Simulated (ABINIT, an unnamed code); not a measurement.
# NaF (Villiaumite): one GW calculation in two programs, part 2 of 2

Wanted: a cross-check of GW on NaF (Villiaumite) between programs and kinds of potentials.

ABINIT 10.8.3.22 (patched build) and the unnamed code; PBEsol and many-body steps on it, plane waves. Known limits of the many-body steps: not at the basis limit; coarse k mesh.

So far. Step 3 (Screening, 4×4×4 mesh, 38 bands, screening to 141.5 eV): Local fields lower ε∞ by 5 %. On a Γ-centred mesh this coarse the value itself is usually too large, while a short band sum pulls it down. Step 4 (ABINIT, norm-conserving, Godby-Needs plasmon pole): The gap on the mesh goes from 6.18 eV to 10.45 eV, a correction of +4.27 eV.

## (6) ABINIT, norm-conserving, contour deformation

This step: G0W0 on PBEsol, plane waves, norm-conserving pseudopotentials.

Contents of run.abi:

```
acell 3*1.0 Angstrom
rprim 
  -0.000000000000 2.320000000000 2.320000000000
  2.320000000000 -0.000000000000 2.320000000000
  2.320000000000 2.320000000000 -0.000000000000
ntypat 2
znucl 11 9
natom 2
typat 1 2
xred 
  0.000000000000 0.000000000000 0.000000000000
  0.500000000000 0.500000000000 0.500000000000
pp_dirpath "pseudos"
pseudos "Na.upf, F.upf"
ecut 38
ngkpt 4 4 4
nshiftk 1
shiftk 0 0 0
kptopt 1
chksymbreak 0
istwfk *1
occopt 1
irdwfk 1
optdriver 4
nband 38
gwcalctyp 2
ecutsigx 38
symsigma 1
nkptgw 1
kptgw 
  0.0000000000 0.0000000000 0.0000000000
bdgw 
  6 12
ecuteps 5.2
irdscr 1
indata_prefix "in"
outdata_prefix "out"
tmpdata_prefix "tmp"
```

Command:

```bash
$ abinit run.abi > log
```

Numbers of over 12 decimals in the logs are rounded to 6 here.

What it wrote:

```text
.Version 10.8.3.22 of ABINIT. v10.8.2 released Aug 2026.

 Symmetries : space group Fm -3 m (#225); Bravais cF (face-center cubic)
[... echo of the input left out ...]
== DATASET  1 ==================================================================
-   mpi_nproc: 1, omp_nthreads: -1 (-1 if OMP is not activated)

--- !DatasetInfo
iteration_state: {dtset: 1, }
dimensions: {natom: 2, nkpt: 8, mband: 38, nsppol: 1, nspinor: 1, nspden: 1, mpw: 1917, }
cutoff_energies: {ecut:  38.0, pawecutdg:  -1.0, }
electrons: {nelect:   1.60000000E+01, charge:   0.00000000E+00, occopt:   1.00000000E+00, tsmear:   1.00000000E-02, }

 SIGMA: Calculation of the GW corrections

 Based on a program developped by R.W. Godby, V. Olevano, G. Onida, and L. Reining.
 Incorporated in ABINIT by V. Olevano, G.-M. Rignanese, and M. Torrent.
.Using double precision arithmetic ; gwpc =  8

[... cell and pseudopotentials left out ...]
--------------------------------------------------------------------------------

 ==== K-mesh for the wavefunctions ====
 Number of points in the irreducible wedge :     8
[... list of points left out ...]
 Together with 48 symmetry operations and time-reversal symmetry
 yields    64 points in the full Brillouin Zone.

 ==== Q-mesh for screening function ====
 Number of points in the irreducible wedge :     8
[... list of points left out ...]
 Together with 48 symmetry operations and time-reversal symmetry
 yields    64 points in the full Brillouin Zone.

 vcoul_init : cutoff-mode = AUXILIARY_FUNCTION
 q-points for optical limit:   1
     1)      0.000010    0.000020    0.000030
 setmesh: FFT mesh size selected  =    36x   36x   36
          total number of points  =        46656

 Number of electrons calculated from density =   16.0000; Expected =   16.0000
[...]
number of symmetry operations                      48
 number of k-points in BZ                           64
 number of q-points in BZ                           64
 number of frequencies for dSigma/dE                 9
 frequency step for dSigma/dE [eV]                0.25
 number of omega for Sigma on real axis              0
 max omega for Sigma on real axis  [eV]           0.00
 zcut for avoiding poles [eV]                     0.10

 EPSILON^-1 parameters (SCR file):
 dimension of the eps^-1 matrix on file            113
 dimension of the eps^-1 matrix used               113
 number of plane-waves for wavefunctions          1917
 number of bands                                    38
 number of q-points in IBZ                           8
 number of frequencies                              24
 number of real frequencies                         16
 number of imag frequencies                          8

 matrix elements of self-energy operator (all in [eV])

 Perturbative Calculation

--- !SelfEnergy_ee
iteration_state: {dtset: 1, }
kpoint     : [   0.000,    0.000,    0.000, ]
spin       : 1
KS_gap     :    6.180
QP_gap     :   10.397
Delta_QP_KS:    4.217
data: !SigmaeeData |
     Band     E0 <VxcDFT>   SigX SigC(E0)      Z dSigC/dE  Sig(E)    E-E0       E
        6  -1.485 -22.214 -30.058   4.723   0.801  -0.248 -24.713  -2.500  -3.984
        6   0.000   0.000   0.000   0.000   0.000   0.000   0.000   0.000   0.000
        7  -1.485 -22.214 -30.058   4.723   0.801  -0.248 -24.713  -2.500  -3.984
[...]
12  17.416  -7.362  -2.141  -2.973   0.870  -0.149  -5.406   1.956  19.372
       12   0.000   0.000   0.000  -0.016   0.000   0.000  -0.014  -0.014  -0.014

== END DATASET(S) ==============================================================
================================================================================

 -outvars: echo values of variables after computation  --------
           etotal      0.0000000000E+00
            nband          38
             nkpt           8
          spgroup         225
 [... the other variables as echoed above ...]

 Calculation completed.
```

This step gave:

```yaml
g0w0_gap_on_the_points_computed: 10.40 eV
starting_gap_on_the_mesh: 6.181 eV
k_of_the_valence_top: 0, 0, 0
k_of_the_conduction_bottom: 0, 0, 0
z_at_the_valence_top: 0.801
z_at_the_conduction_bottom: 0.895
least_direct_g0w0_gap_on_the_computed_points: 10.40 eV
```

Against G0W0 in ABINIT (4×4×4 mesh, 38 bands, screening to 141.5 eV, Godby-Needs plasmon pole), the gap moves by −0.056 eV.

## (7) the unnamed code, norm-conserving, Godby-Needs plasmon pole

This step: unnamed code; G0W0 on PBEsol, plane waves, norm-conserving pseudopotentials.

G0W0 replaces the xc potential by the self-energy, built once from these orbitals. Only a window of levels is corrected, while the sums run over the empty bands that the input names.

Contents of input.yaml:

```yaml
crystal:
  lattice:
    - [0.0, 2.32, 2.32]
    - [2.32, 0.0, 2.32]
    - [2.32, 2.32, 0.0]
  atoms:
    - { symbol: Na, position: [0.0, 0.0, 0.0] }
    - { symbol: F, position: [0.5, 0.5, 0.5] }
kpoints:
  mp_grid: { grid: [4, 4, 4] }
hamiltonian:
  xc: pbesol
  pseudopotentials: { kind: nc, accuracy: standard }
scf:
  occupations: { method: fixed }
gw:
  n_empty_bands: 30
  ecut_chi: 141.5
  qp_bands: [v2, c2]
  qp_kpoints: [[0.0, 0.0, 0.0]]
  screening: { model: godby_needs }
  pair_densities: pseudo
  plasmon_pole_fit_frequency: 29.7215
basis:
  ecutwfc: 1034.03
```

Command:

```bash
$ dft run input.yaml --threads 1 --pin off --max-ram 1382MiB --backend cpu --events-out ev --progress --plain --runs-dir out
```

What it wrote:

```text
Warning: basis.ecutwfc = 1034.03 eV is below the records' recommended 1197.300995 eV, and the density's cutoff is lower with it unless basis.ecutrho_ratio is high enough to keep the records' density cutoff: compare with a run at a higher cutoff
Engine: dft, aarch64-unknown-linux-gnu
Pseudopotentials: kind: nc
Pseudopotential: Na, nc, valence charge 9, recommended cutoff 1197.300995 eV (normal), Na.nc.paw (PseudoDojo's, or run here from an input of PseudoDojo's; its table is named by hamiltonian.pseudopotentials.accuracy)
Pseudopotential: F, nc, valence charge 7, recommended cutoff 1142.878222 eV (normal), F.nc.paw (PseudoDojo's, or run here from an input of PseudoDojo's; its table is named by hamiltonian.pseudopotentials.accuracy)
Functional definition: PBEsol
  exchange = pbesol_x
  correlation = pbesol_c
Crystal: 2 atoms, lattice volume = 24.974 Å³
Basis set: ecut = 1034.03 eV, 1917 PW (Γ)
Bands: 12, of which v1, the nominal top of the filled ones, is band 8 counted from 1 (7 counted from 0)
Symmetry: 48 space group operations
Space group: Fm-3m (ITA 225), of the structure as read, at distance tolerance 2.9e-5 Å
k-points: 8 of 64
Non-local potential: Na, projectors of the file, l = 0: 2, l = 1: 2
Non-local potential: F, projectors of the file, l = 0: 2, l = 1: 2, l = 2: 1
Initial density: superposition of atomic densities (chi_scale 0.1, normalization cell, long waves kept (reshape's long-wave potential 0.00 eV rms))
Initial wavefunctions: pseudopotential atomic-orbital guess
Functional: x = pbesol(κ = 0.804, μ = 0.123457), c = pbesol(β = 0.046)
SCF iter   1: F=—  HF=-1916.119092 eV  |F-HF|=—  |Δ(HF+E_count)|=         —  Δρ=2.21e-1  dr2=8.03e0  ethr=3.10e-3  ⟨swp⟩=4.9  Hψ=493  notcnv=0  defer=13
preconditioner: auto → none  [insulator: Δε(μ)=3.024 eV  Ē_g=17.496 eV  n_scr=8 (ndim 8)  ℏωp=21.0 eV  f_vac=0.000  ε∞_Penn≈2.4]
SCF iter   2: F=—  HF=-1913.562560 eV  |F-HF|=—  |Δ(HF+E_count)|=    2.56e0  Δρ=1.05e-1  dr2=1.65e0  ethr=3.10e-3  ⟨swp⟩=3.8  Hψ=283  notcnv=0  defer=13
SCF iter   3: F=—  HF=-1913.091220 eV  |F-HF|=—  |Δ(HF+E_count)|=   4.71e-1  Δρ=1.96e-2  dr2=6.98e-2  ethr=3.10e-3  ⟨swp⟩=2.6  Hψ=161  notcnv=0  defer=13
SCF iter   4: F=—  HF=-1913.075092 eV  |F-HF|=—  |Δ(HF+E_count)|=   1.61e-2  Δρ=8.13e-3  dr2=5.08e-3  ethr=4.36e-4  ⟨swp⟩=2.6  Hψ=197  notcnv=0  defer=14
SCF iter   5: F=—  HF=-1913.076798 eV  |F-HF|=—  |Δ(HF+E_count)|=   1.71e-3  Δρ=1.00e-3  dr2=2.50e-4  ethr=3.18e-5  ⟨swp⟩=2.9  Hψ=161  notcnv=0  defer=14
SCF iter   6: F=—  HF=-1913.076787 eV  |F-HF|=—  |Δ(HF+E_count)|=   1.17e-5  Δρ=3.56e-4  dr2=2.86e-5  ethr=1.56e-6  ⟨swp⟩=2.5  Hψ=143  notcnv=0  defer=14
SCF iter   7: F=—  HF=-1913.076794 eV  |F-HF|=—  |Δ(HF+E_count)|=   7.96e-6  Δρ=5.28e-5  dr2=2.94e-7  ethr=1.79e-7  ⟨swp⟩=2.8  Hψ=171  notcnv=0  defer=14
SCF iter   8: F=-1913.076794 eV  HF=-1913.076794 eV  |F-HF|=1.67e-8  |Δ(HF+E_count)|=   8.62e-8  Δρ=1.18e-5  dr2=2.60e-8  ethr=6.25e-10  ⟨swp⟩=4.5  Hψ=371  notcnv=0
SCF 1 converged in 8 iterations: F = -1913.076794 eV  dr2 = 2.60e-8
NSCF: frozen V_eff on 8 k-points
G₀W₀ screening: q 1/8
[... further progress lines ...]
NSCF: frozen V_eff on 1 k-points
SCF converged after 8 iterations
Free energy (F): -1913.076794 eV
Harris-Foulkes:  -1913.076794 eV  (|F-HF|=1.67e-8)
Internal energy: -1913.076794 eV  (E = F + TS)
E sigma→0 (E₀):  -1913.076794 eV
Fermi energy:    0.813864 eV
--- Per-component energies (eV) ---
  E_band       = -235.154417
  E_kinetic    = 1197.910308
  E_local      = -1780.834324  (includes V_loc(G=0)·N_el)
  E_nonlocal   = -475.551637
  E_hartree    = 616.462121
  E_xc         = -333.152362
  E_vxc        = -409.608284  (∫ρ·V_xc dr)
  E_ewald      = -1137.910901
  E_smearing   = -0.000000  (= −TS)
  E_closure    = 0.000000  (closes the sum)
  Σ components = -1913.076794   (vs F -1913.076794, Δ=0.00e0)
--- Band table (eV; the first three rows and the last of 8) ---
  k-point 0: bands = [... 4 lower, -18.0178, 0.8139, 0.8139, 0.8139, 6.9934, 19.7139, 19.7139, 19.7139]
  k-point 1: bands = [... 4 lower, -17.4807, -0.0870, 0.6862, 0.6862, 8.8517, 15.8088, 20.4539, 20.4539]
  k-point 2: bands = [... 4 lower, -17.2066, -0.7799, 0.5617, 0.5617, 11.4326, 13.1395, 20.7903, 20.7903]
  k-point 7: bands = [... 4 lower, -17.5088, -0.0652, -0.0652, 0.2429, 13.8546, 13.8546, 15.9407, 17.5794]
--- G₀W₀: ω_p = 29.7215 eV, 64 q-points, 30 empty bands' worth ---
  eigenvalues of the whole cell's RPA ε∞ on this k-mesh (on a slab, of 1 + 4πα/V) = 1.8167, 1.8167, 1.8167; static W/v taken at q = 0 is 0.550455
  GN-PPA: 102200/598203 pairs with Re ω̃² < 0 across q-mesh
  bands read: the sum over 38 bands ends inside a degenerate multiplet in 1 slot, whose members it reads at an even weight; the widest, k=0: bands 37 to 39 (counted from 1) at 2/3 each
    ik  band        ε_KS         Σx   Σc(E_QP)       V_xc       Z   E_QP_lin       E_QP  E_QP is
     0     7      0.8139   -30.2040     5.3708   -22.2134  0.8220    -1.8481    -1.8059  root
     0     8      0.8139   -30.2040     5.3708   -22.2134  0.8220    -1.8481    -1.8059  root
     0     9      6.9934    -5.2581    -2.6801    -9.6087  0.9030     8.6718     8.6640  root
     0    10     19.7139    -2.1410    -3.1980    -7.3616  0.8962    21.7474    21.7364  root
```

It took 2.4 s on 1 thread; peak memory 0.26 GiB.

This step gave:

```yaml
g0w0_gap_on_the_points_computed: 10.47 eV
starting_gap_on_the_mesh: 6.180 eV
z_at_the_valence_top: 0.8220
z_at_the_conduction_bottom: 0.9030
k_of_the_valence_top: 0, 0, 0
k_of_the_conduction_bottom: 0, 0, 0
gap_by_the_linearised_equation: 10.52 eV
```

Against G0W0 in ABINIT (4×4×4 mesh, 38 bands, screening to 141.5 eV, Godby-Needs plasmon pole), the gap moves by +0.017 eV.

## (8) the unnamed code, PAW, contour deformation

This step: G0W0 on PBEsol, plane waves, PAW.

input.yaml, the sections that differ from step 7:

```yaml
hamiltonian:
  xc: pbesol
gw:
  n_empty_bands: 30
  ecut_chi: 141.5
  qp_bands: [v2, c2]
  qp_kpoints: [[0.0, 0.0, 0.0]]
  screening: { model: contour_deformation }
# crystal, kpoints, scf: as in step 7
# basis: removed
```

What it wrote:

```text
[...]
Crystal: 2 atoms, lattice volume = 24.974 Å³
Basis set: ecut = 420 eV, 531 PW (Γ)
Bands: 12, of which v1, the nominal top of the filled ones, is band 8 counted from 1 (7 counted from 0)
Symmetry: 48 space group operations
[...]
k-points: 8 of 64
[...]
SCF iter   1: F=—  HF=-2278.928181 eV  |F-HF|=—  |Δ(HF+E_count)|=         —  Δρ=1.14e-2  dr2=1.96e-2  ethr=1.77e-3  ⟨swp⟩=4.8  Hψ=470  notcnv=0  defer=13
[...]
SCF iter   6: F=-2278.920990 eV  HF=-2278.920990 eV  |F-HF|=1.37e-8  |Δ(HF+E_count)|=   6.38e-8  Δρ=1.03e-5  dr2=2.01e-8  ethr=6.25e-10  ⟨swp⟩=3.0  Hψ=384  notcnv=0
SCF 1 converged in 6 iterations: F = -2278.920990 eV  dr2 = 2.01e-8
[...]
NSCF: frozen V_eff on 8 k-points
G₀W₀ screening: q 1/8
[... further progress lines ...]
[...]
SCF converged after 6 iterations
Free energy (F): -2278.920990 eV
[...]
Internal energy: -2278.920990 eV  (E = F + TS)
E sigma→0 (E₀):  -2278.920990 eV
Fermi energy:    0.899617 eV
[...]
--- Band table (eV; the first three rows and the last of 8) ---
  k-point 0: bands = [... 4 lower, -17.8852, 0.8996, 0.8996, 0.8996, 7.0609, 19.7050, 19.7050, 19.7050]
  k-point 1: bands = [... 4 lower, -17.3965, -0.0056, 0.7713, 0.7713, 8.9233, 15.8476, 20.4701, 20.4701]
  k-point 2: bands = [... 4 lower, -17.1277, -0.7016, 0.6455, 0.6455, 11.4968, 13.2103, 20.8572, 20.8572]
  k-point 7: bands = [... 4 lower, -17.4323, 0.0168, 0.0168, 0.3253, 13.9137, 13.9137, 16.0088, 17.6345]
--- G₀W₀: contour deformation, 5 samples at zero and on the imaginary axis and 3 off it, 64 q-points, 30 empty bands' worth ---
[...]
0     7      0.8996   -31.4133     5.5362   -23.4619  0.7991    -1.5841    -1.5156  root
     0     8      0.8996   -31.4133     5.5362   -23.4619  0.7991    -1.5841    -1.5156  root
     0     9      7.0609    -5.9206    -2.6905   -10.3801  0.8932     8.8469     8.8298  root
     0    10     19.7050    -2.1364    -3.3287    -7.3886  0.8698    21.6600    21.6285  root
```

Run time: 1.3 s. Hardware: 1 thread; peak memory 0.24 GiB.

Numbers from this step:

```yaml
g0w0_gap_on_the_points_computed: 10.35 eV
starting_gap_on_the_mesh: 6.161 eV
z_at_the_valence_top: 0.7991
z_at_the_conduction_bottom: 0.8932
k_of_the_valence_top: 0, 0, 0
k_of_the_conduction_bottom: 0, 0, 0
gap_by_the_linearised_equation: 10.43 eV
```

Against G0W0 in ABINIT (4×4×4 mesh, 38 bands, screening to 141.5 eV, contour deformation), the gap moves by −0.052 eV.

## (9) the unnamed code, norm-conserving, contour deformation

This step: G0W0 on PBEsol, plane waves, norm-conserving pseudopotentials.

Changes to input.yaml since step 8:

```diff
@@ -12,2 +12,3 @@
   xc: pbesol
+  pseudopotentials: { kind: nc, accuracy: standard }
 scf:
@@ -20 +21,4 @@
   screening: { model: contour_deformation }
+  pair_densities: pseudo
+basis:
+  ecutwfc: 1034.03
```

What it wrote:

```text
[...]
Crystal: 2 atoms, lattice volume = 24.974 Å³
Basis set: ecut = 1034.03 eV, 1917 PW (Γ)
Bands: 12, of which v1, the nominal top of the filled ones, is band 8 counted from 1 (7 counted from 0)
Symmetry: 48 space group operations
[...]
k-points: 8 of 64
[...]
k-point 7: bands = [... 4 lower, -17.5088, -0.0652, -0.0652, 0.2429, 13.8546, 13.8546, 15.9407, 17.5794]
[...]
0     7      0.8139   -30.2040     5.4560   -22.2134  0.8023    -1.7967    -1.7207  root
     0     8      0.8139   -30.2040     5.4560   -22.2134  0.8023    -1.7967    -1.7207  root
     0     9      6.9934    -5.2581    -2.6873    -9.6087  0.8935     8.6716     8.6568  root
     0    10     19.7139    -2.1410    -3.3195    -7.3616  0.8702    21.6454    21.6149  root
[key lines of the parts left out:]
SCF converged after 8 iterations
Free energy (F): -1913.076794 eV
Fermi energy:    0.813864 eV
```

Elapsed: 2.5 s, on 1 thread; peak memory 0.24 GiB.

Numbers from this step:

```
G0W0 gap on the points computed : 10.38 eV
starting gap on the mesh        : 6.180 eV
k of the valence top            : 0, 0, 0
k of the conduction bottom      : 0, 0, 0
gap by the linearised equation  : 10.47 eV
```

Against G0W0 in ABINIT (4×4×4 mesh, 38 bands, screening to 141.5 eV, contour deformation), the gap moves by −0.019 eV.

## (10) The runs together

Times are wall times on the hardware named with each run, good to a factor of about two.

```
                                              run   mesh  bands  screening cutoff (eV)  DFT gap (eV)  gap on the mesh (eV)  direct (eV)  ε∞ used   time
ABINIT, norm-conserving, Godby-Needs plasmon pole  4×4×4     38                  141.5         6.181                10.453       10.453     1.82      -
     ABINIT, norm-conserving, contour deformation  4×4×4     38                  141.5         6.181                10.397       10.397     1.82      -
unnamed code, norm-conserving, Godby-Needs plasmon pole  4×4×4     38                  141.5         6.180                10.470            -     1.82  2.4 s
                unnamed, PAW, contour deformation  4×4×4     38                  141.5         6.161                10.345            -     1.82  1.3 s
    unnamed, norm-conserving, contour deformation  4×4×4     38                  141.5         6.180                10.378            -     1.82  2.5 s
```

## (11) Outcome

| Property | Result |
| --- | --- |
| ABINIT, norm-conserving, Godby-Needs plasmon pole | 10.453 eV |
| ABINIT, norm-conserving, contour deformation | 10.397 eV |
| unnamed code, norm-conserving, Godby-Needs plasmon pole | 10.470 eV |
| unnamed code, PAW, contour deformation | 10.345 eV |
| unnamed code, norm-conserving, contour deformation | 10.378 eV |
| known limits | not at the basis limit; coarse k mesh |

What this shows: unnamed code, norm-conserving, Godby-Needs plasmon pole lies +0.017 eV from ABINIT, norm-conserving, Godby-Needs plasmon pole; the starts differ by −0.001 eV and the shifts by +0.018 eV. The unnamed code solves the quasiparticle equation for its root while ABINIT linearises it; linearised, the unnamed code gives 10.520 eV, +0.067 eV from ABINIT. The unnamed code, PAW, contour deformation lies −0.052 eV from ABINIT, norm-conserving, contour deformation; the starts differ by −0.019 eV and the shifts by −0.032 eV. The unnamed code solves the quasiparticle equation for its root while ABINIT linearises it; linearised, the unnamed code gives 10.431 eV, +0.034 eV from ABINIT. The unnamed code, norm-conserving, contour deformation lies −0.019 eV from ABINIT, norm-conserving, contour deformation; the starts differ by −0.001 eV and the shifts by −0.019 eV. The unnamed code solves the quasiparticle equation for its root while ABINIT linearises it; linearised, the unnamed code gives 10.468 eV, +0.071 eV from ABINIT. Rows with PAW differ in potentials and in the treatment of core-valence exchange; only pairs with norm-conserving files and the same frequency model test the programs themselves. The unnamed code builds its density on the GW mesh itself and its time holds the whole chain; ABINIT read a density from a denser mesh. Bands and cutoff are finite, so the gap is not at the basis limit. The miss can reach some tenths of an eV and take either sign; the mesh is an error of its own. In the G0W0 runs levels were corrected at 1 k point alone, so a gap called «on the mesh» is the least over those, and an edge elsewhere would be missed. The 4×4×4 mesh is coarse for this cell (its supercell is 13 Å along the shortest edge). The RPA ε∞ on it, from the PBEsol start, is 1.82; such meshes misread the long-range screening, most where the gap is narrow.

[Paths, hosts, dates, memory and timing lines, banners, echoed tables and standing remarks are left out of the program output.]

[Logs are printed without paths, hosts, clocks, repeated set-up lines and the standing remarks that a program may print on its own settings, such as how far it seeks lower states.]

[Runs of the session that timed out or met a known fault of the program may be left out.]

[Hosts, paths, dates, database ids (printed as entryN), source tags and the programs' standing remarks are cut or masked in the printed files.]

[G0W0 gaps are taken among the corrected bands and points alone; a level outside them can change the order at an edge.]

[Where the unnamed code stands beside ABINIT at settings called matched, ABINIT's density can come from a denser mesh and the files from another edition; pairs whose starting gaps differed by over 0.03 eV were left out, so agreement reads better than it is.]
